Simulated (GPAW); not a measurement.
# Calculated records

```
Monolayer Sc2CCl2: surface electronic structure
1.0
     3.40100    0.00000    0.00000
    -1.70050    2.94535    0.00000
     0.00000    0.00000   20.79104
Cl Sc C
2 2 1
Direct
  0.33333 0.66667 0.63810
  0.66667 0.33333 0.36190
  0.66667 0.33333 0.55869
  0.33333 0.66667 0.44131
  0.00000 0.00000 0.50000
# method: DFT, PBEsol, PAW datasets of GPAW, plane waves, scalar-relativistic
# program: GPAW 26.7.0
# settings of one run: cutoff 500 eV, 12×12×1 k-mesh, Fermi-Dirac occupations, smearing width 0.02 eV, gpaw pw, DOS method Gaussian, spectral half width 0.08 eV, supercell matrix ([1, 0, 0], [0, 1, 0], [0, 0, 1]), weights of the smooth orbitals' Fourier coefficients, renormalised
# cost: 4 runs, 11 min in all on 4 MPI ranks of Arm Neoverse V2, shared host (the runs of this entry)
# notes: The affinity uses the Kohn–Sham gap, which is too small, so the true affinity is lower and the true ionisation potential usually higher.
# ionisation potential: 5.89 eV
# electron affinity (Kohn–Sham): 5.11 eV
```

[Logs are printed without paths, hosts, clocks, repeated set-up lines and the standing remarks that a program may print on its own settings, such as how far it seeks lower states.]

[Hosts, paths, dates, database ids (printed as entryN), source tags and the programs' standing remarks are cut or masked in the printed files.]

[Maps of the electrostatic potential energy from the unnamed code leave out the sawtooth potential of an applied field or a dipole correction, so their vacuum need not be flat; work functions include it.]
